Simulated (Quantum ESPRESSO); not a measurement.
# Magnetic state of Li2CuO2 from several starts

Does Li2CuO2 prefer parallel or opposed moments?

Calculated with Quantum ESPRESSO 7.5; PBEsol with U = 6 eV on Cu d (ortho-atomic projectors); plane waves with GBRV 1.5 PBEsol potentials, no spin-orbit coupling.

The experiments to compare with:

“Oxygen Moment Formation and Canting in Li2CuO2” (2003, arxiv:cond-mat/0308209) reports for Li2CuO2, orthorhombic Immm, by single-crystal neutron diffraction (floating-zone single crystal, 2 K): moment (ordered moment per Cu site, collinear a-axis model with aspherical Cu …) 0.963 ± 0.014 μB [model-dependent refinement with high chi2 (11.1); Cu moment ranges 0.91-0.96 muB between …].

## 1. Set-up

Symmetry: Immm, No. 71, orthorhombic system. Conventional cell: a = 2.860 Å, b = 3.654 Å, c = 9.377 Å, α = 90.00°, β = 90.00°, γ = 90.00°. Li has 4 O at 1.94 to 1.97 Å nearest. Nearest to Cu lie 4 O at 1.96 Å. Nearest to O lie 4 Li at 1.94 to 1.97 Å and 2 Cu at 1.96 Å. Farther neighbours and most contacts between anions are not listed.

The cell comes from the Crystallography Open Database.

## 2. Start 1: ferro +

The signs are those of the starting moments on the seeded atoms, the atoms that are given a moment.

pw.in reads:

```
&CONTROL
  calculation = 'scf'
  prefix = 'pwscf'
  outdir = './tmp'
  pseudo_dir = './pseudo'
  disk_io = 'nowf'
/
&SYSTEM
  ibrav = 0
  celldm(1) = 8
  nat = 5
  ntyp = 3
  ecutwfc = 40
  ecutrho = 280
  nbnd = 28
  occupations = 'smearing'
  smearing = 'fd'
  degauss = 0.00367493
  nspin = 2
  starting_magnetization(1) = 0
  starting_magnetization(2) = 0.0526
  starting_magnetization(3) = 0
/
&ELECTRONS
  conv_thr = 1d-08
  electron_maxstep = 150
  mixing_beta = 0.3
/
ATOMIC_SPECIES
Li      6.9400 li_pbesol_v1.4.uspp.F.UPF
Cu     63.5460 cu_pbesol_v1.2.uspp.F.UPF
O      15.9990 o_pbesol_v1.2.uspp.F.UPF
CELL_PARAMETERS alat
  -0.3378145285111    0.4316217144163    1.1075448600666
   0.3378145285111   -0.4316217144163    1.1075448600666
   0.3378145285111    0.4316217144163   -1.1075448600666
ATOMIC_POSITIONS crystal
Li      0.7869000000    0.2869000000    0.5000000000
Li      0.2131000000    0.7131000000    0.5000000000
Cu      0.5000000000    0.0000000000    0.5000000000
O       0.3577000000    0.3577000000    0.0000000000
O       0.6423000000    0.6423000000    0.0000000000
K_POINTS automatic
8 8 8 0 0 0
HUBBARD {ortho-atomic}
U Cu-3d 6.0000
```

Launch:

```sh
OMP_NUM_THREADS=1 mpirun -n 4 pw.x -nk 4 -in pw.in > pw.out
```

Output:

```text
Program PWSCF v.7.5 starts

     Message from routine setup:
     using ibrav=0 with symmetry is DISCOURAGED, use correct ibrav instead

     K-points division:     npool     =       4
     Subspace diagonalization in iterative solution of the eigenvalue problem:

     G-vector sticks info
     --------------------
     sticks:   dense  smooth     PW     G-vecs:    dense   smooth      PW
     Sum        1741     983    377                26175    11265    2693

     Using Slab Decomposition

     bravais-lattice index     =            0
     lattice parameter (alat)  =       8.0000  a.u.
     unit-cell volume          =     330.7295 (a.u.)^3
     number of atoms/cell      =            5
     number of atomic types    =            3
     number of electrons       =        37.00
     number of Kohn-Sham states=           28
     kinetic-energy cutoff     =      40.0000  Ry
     charge density cutoff     =     280.0000  Ry
     scf convergence threshold =      1.0E-08
     mixing beta               =       0.3000
     number of iterations used =            8  plain     mixing
     Exchange-correlation= SLA  PW   PSX  PSC
                           (   1   4  10   8   0   0   0)
     Hubbard projectors: ortho-atomic
     Hubbard parameters of DFT+U (Dudarev formulation) in eV:
     U(Cu-3d) =  6.0000

     Internal variables: lda_plus_u =T, lda_plus_u_kind = 0

     Internal variables: orbital_resolved =F, hub_pot_fix =F, apply_U = F

     celldm(1)=   8.000000  celldm(2)=   0.000000  celldm(3)=   0.000000
     celldm(4)=   0.000000  celldm(5)=   0.000000  celldm(6)=   0.000000

     crystal axes: (cart. coord. in units of alat)
               a(1) = (  -0.337815   0.431622   1.107545 )
               a(2) = (   0.337815  -0.431622   1.107545 )
               a(3) = (   0.337815   0.431622  -1.107545 )

     reciprocal axes: (cart. coord. in units 2 pi/alat)
               b(1) = ( -0.000000  1.158422  0.451449 )
               b(2) = (  1.480102 -0.000000  0.451449 )
               b(3) = (  1.480102  1.158422  0.000000 )

     PseudoPot. # 1 for Li read from file:
     li_pbesol_v1.4.uspp.F.UPF
     Pseudo is Ultrasoft, Zval =  3.0
     Generated by new atomic code, or converted to UPF format
     Using radial grid of  751 points,  5 beta functions with:
                l(1) =   0
                l(2) =   0
                l(3) =   0
                l(4) =   1
                l(5) =   1
     Q(r) pseudized with 10 coefficients,  rinner =    1.150   1.150   1.150

     PseudoPot. # 2 for Cu read from file:
     cu_pbesol_v1.2.uspp.F.UPF
     Pseudo is Ultrasoft + core correction, Zval = 19.0
     Generated by new atomic code, or converted to UPF format
     Using radial grid of  867 points,  6 beta functions with:
                l(1) =   0
                l(2) =   0
                l(3) =   1
                l(4) =   1
                l(5) =   2
                l(6) =   2
     Q(r) pseudized with  8 coefficients,  rinner =    1.150   1.150   1.150
                                                       1.150   1.150

     PseudoPot. # 3 for O  read from file:
     o_pbesol_v1.2.uspp.F.UPF
     Pseudo is Ultrasoft + core correction, Zval =  6.0
     Generated by new atomic code, or converted to UPF format
     Using radial grid of  737 points,  5 beta functions with:
                l(1) =   0
                l(2) =   0
                l(3) =   1
                l(4) =   1
                l(5) =   2
     Q(r) pseudized with  8 coefficients,  rinner =    0.900   0.900   0.900
                                                       0.900   0.900

     atomic species   valence    mass     pseudopotential
     Li                3.00     6.94000     Li( 1.00)
     Cu               19.00    63.54600     Cu( 1.00)
     O                 6.00    15.99900     O ( 1.00)

     Starting magnetic structure
     atomic species   magnetization
     Li              0.000
     Cu              0.053
     O               0.000

      8 Sym. Ops., with inversion, found

   Cartesian axes

     site n.     atom                  positions (alat units)
         1        Li     tau(   1) = (  -0.0000000   0.4316217   0.6355092  )
         2        Li     tau(   2) = (   0.3378145   0.0000000   0.4720356  )
         3        Cu     tau(   3) = (   0.0000000   0.4316217   0.0000000  )
         4        O      tau(   4) = (   0.0000000  -0.0000000   0.7923376  )
         5        O      tau(   5) = (  -0.0000000  -0.0000000   1.4227521  )

     number of k points=    95  Fermi-Dirac smearing, width (Ry)=  0.0037
                       cart. coord. in units 2pi/alat
        k(    1) = (   0.0000000   0.0000000   0.0000000), wk =   0.0019531
        k(    2) = (   0.1850128   0.1448027   0.0000000), wk =   0.0078125
        k(    3) = (   0.3700255   0.2896054   0.0000000), wk =   0.0078125
        k(    4) = (   0.5550383   0.4344082   0.0000000), wk =   0.0078125
        k(    5) = (  -0.7400511  -0.5792109   0.0000000), wk =   0.0039062
        [... 90 further k-points ...]

     Dense  grid:    26175 G-vectors     FFT dimensions: (  54,  54,  54)

     Smooth grid:    11265 G-vectors     FFT dimensions: (  40,  40,  40)

     Check: negative core charge=   -0.000003
     Generating pointlists ...
     new r_m :   0.1894 (alat units)  1.5155 (a.u.) for type    1
     new r_m :   0.1906 (alat units)  1.5247 (a.u.) for type    2
     new r_m :   0.1894 (alat units)  1.5155 (a.u.) for type    3

     Initial potential from superposition of free atoms

     starting charge      35.0984, renormalised to      37.0000

     STARTING HUBBARD OCCUPATIONS:

     =================== HUBBARD OCCUPATIONS ===================
     ------------------------ ATOM    3 ------------------------
     Tr[ns(  3)] (up, down, total) =   5.00000  3.00000  8.00000
     Atomic magnetic moment for atom   3 =   2.00000
     [... lines left out ...]
     Number of occupied Hubbard levels =    8.0000

     Atomic wfc used for Hubbard projectors are orthogonalized

     Starting wfcs are   31 randomized atomic wfcs

     Self-consistent Calculation

     iteration #  1     ecut=    40.00 Ry     beta= 0.30
     Davidson diagonalization with overlap
     ethr =  1.00E-02,  avg # of iterations =  4.0

     =================== HUBBARD OCCUPATIONS ===================
     ------------------------ ATOM    3 ------------------------
     Tr[ns(  3)] (up, down, total) =   4.38156  1.19930  5.58085
     Atomic magnetic moment for atom   3 =   3.18226
     [... lines left out ...]
     Number of occupied Hubbard levels =    5.5809

     total energy              =    -490.07998016 Ry
     estimated scf accuracy    <      17.79626838 Ry

     total magnetization       =     3.10 Bohr mag/cell
     absolute magnetization    =     3.42 Bohr mag/cell

     iteration #  2     ecut=    40.00 Ry     beta= 0.30
     Davidson diagonalization with overlap
     ethr =  1.00E-02,  avg # of iterations =  3.0

     total energy              =    -496.30694550 Ry
     estimated scf accuracy    <       8.98261908 Ry

     total magnetization       =     0.13 Bohr mag/cell
     absolute magnetization    =     0.14 Bohr mag/cell

     iteration #  3     ecut=    40.00 Ry     beta= 0.30
     Davidson diagonalization with overlap
     ethr =  1.00E-02,  avg # of iterations =  2.0

     total energy              =    -496.61345925 Ry
     estimated scf accuracy    <       2.01598609 Ry

     total magnetization       =     0.73 Bohr mag/cell
     absolute magnetization    =     0.78 Bohr mag/cell

     [... further iterations left out ...]

     iteration # 13     ecut=    40.00 Ry     beta= 0.30
     Davidson diagonalization with overlap
     ethr =  6.07E-09,  avg # of iterations =  2.6

     total energy              =    -496.82806635 Ry
     estimated scf accuracy    <       0.00000491 Ry

     total magnetization       =     1.00 Bohr mag/cell
     absolute magnetization    =     1.10 Bohr mag/cell

     iteration # 14     ecut=    40.00 Ry     beta= 0.30
     Davidson diagonalization with overlap
     ethr =  6.07E-09,  avg # of iterations =  1.8

     total energy              =    -496.82806669 Ry
     estimated scf accuracy    <       0.00000071 Ry

     total magnetization       =     1.00 Bohr mag/cell
     absolute magnetization    =     1.10 Bohr mag/cell

     iteration # 15     ecut=    40.00 Ry     beta= 0.30
     Davidson diagonalization with overlap
     ethr =  1.92E-09,  avg # of iterations =  1.2

     total energy              =    -496.82806669 Ry
     estimated scf accuracy    <       0.00000014 Ry

     total magnetization       =     1.00 Bohr mag/cell
     absolute magnetization    =     1.10 Bohr mag/cell

     iteration # 16     ecut=    40.00 Ry     beta= 0.30
     Davidson diagonalization with overlap
     ethr =  3.76E-10,  avg # of iterations =  2.1

     Magnetic moment per site  (integrated on atomic sphere of radius R)
     atom   1 (R=0.189)  charge=  2.1732  magn=  0.0045
     atom   2 (R=0.189)  charge=  2.1732  magn=  0.0045
     atom   3 (R=0.191)  charge= 16.4421  magn=  0.6622
     atom   4 (R=0.189)  charge=  5.3487  magn=  0.1571
     atom   5 (R=0.189)  charge=  5.3487  magn=  0.1571

     End of self-consistent calculation

     =================== HUBBARD OCCUPATIONS ===================
     ------------------------ ATOM    3 ------------------------
     Tr[ns(  3)] (up, down, total) =   4.92341  4.28232  9.20573
     Atomic magnetic moment for atom   3 =   0.64109
     [... lines left out ...]
     Number of occupied Hubbard levels =    9.2057

     Number of k-points >= 100: set verbosity='high' to print the bands.

     the Fermi energy is     6.9913 ev

!    total energy              =    -496.82806674 Ry
     estimated scf accuracy    <          6.7E-09 Ry
     smearing contrib. (-TS)   =      -0.00000001 Ry
     internal energy E=F+TS    =    -496.82806673 Ry

     The total energy is F=E-TS. E is the sum of the following terms:
     one-electron contribution =    -427.15858990 Ry
     hartree contribution      =     226.32433846 Ry
     xc contribution           =     -59.63991999 Ry
     ewald contribution        =    -236.44066904 Ry
     Hubbard energy            =       0.08677374 Ry

     total magnetization       =     1.00 Bohr mag/cell
     absolute magnetization    =     1.10 Bohr mag/cell

     convergence has been achieved in  16 iterations

=------------------------------------------------------------------------------=
   JOB DONE.
=------------------------------------------------------------------------------=
```

The job ended after 83 s (4 MPI ranks of Arm Neoverse V2, shared host; peak memory 0.56 GiB).

Spin moment in the atom's sphere by atom:

```
atom  spin moment in the atom's sphere (μB)
 Li1                                  0.004
 Li2                                  0.004
 Cu3                                  0.662
  O4                                  0.157
  O5                                  0.157
```

Numbers from this step:

```
smearing term TS       : 1.18e-7 eV
magnetization          : 1 μB
absolute magnetization : 1.103 μB
final state            : ferromagnetic
```

Spin density in the ac plane of the conventional cell at fractional y = 0.000, with atoms of Li and Cu and O within 0.2 Å of it.

Ten even steps from '_' (0.0 e/Å³) to '@' (3.2 e/Å³), each cell a mean:
```
____________________________
____________________________
____________________________
____________________________
____________________________
____________________________
____________________________
____________________________
....______________________..
____________________________
__________..::..::..________
__________--@@@@##::________
__________--**++**::________
____________________________
..________________________..
____________________________
____________________________
____________________________
____________________________
____________________________
____________________________
____________________________
____________________________
____________________________
```
Columns run along a (2.9 Å), rows up along c (9.4 Å), edges of the conventional cell, whose origin can differ from the input's. Atoms in or near the plane, at fractional coordinates: Li at (0.50, 0.79), Li at (0.50, 0.21), Cu at (0.50, 0.50), O at (0.00, 0.36), O at (0.00, 0.64).

Valence density in the ac plane of the conventional cell at fractional y = 0.000, with atoms of Li and Cu and O within 0.2 Å of it. It is the smooth field of the valence electrons, not physical close to the nuclei.

Ten steps, logarithmic in the rise over the least value, from '0' (0 e/Å³) to '9' (61 e/Å³), each cell a mean:
```
00000000000000
00000000000000
00000000000000
00000011100000
00000256520000
00000245420000
22110000000112
44321000001234
55421000001345
43321111111233
11112356532111
00014799863100
00113688753110
22211233321122
44321100011234
55421000001345
33210000001123
11100122100011
00000356520000
00000134310000
00000000000000
00000000000000
00000000000000
00000000000000
```
Columns run along a (2.9 Å), rows up along c (9.4 Å), edges of the conventional cell, whose origin can differ from the input's. Atoms in or near the plane, at fractional coordinates: Li at (0.50, 0.79), Li at (0.50, 0.21), Cu at (0.50, 0.50), O at (0.00, 0.36), O at (0.00, 0.64).

[end of part 1 of 2]

[Logs and program files are shortened in this print: banners, set-up blocks, solver, clock and traceback lines can be left out without a mark of their own.]

[Logs are printed without paths, hosts, clocks, repeated set-up lines and the standing remarks that a program may print on its own settings, such as how far it seeks lower states.]

[Hosts, paths, dates, database ids (printed as entryN), source tags and the programs' standing remarks are cut or masked in the printed files.]

[Where a cell is said to come from a database of computed structures, the database is the Materials Project.]
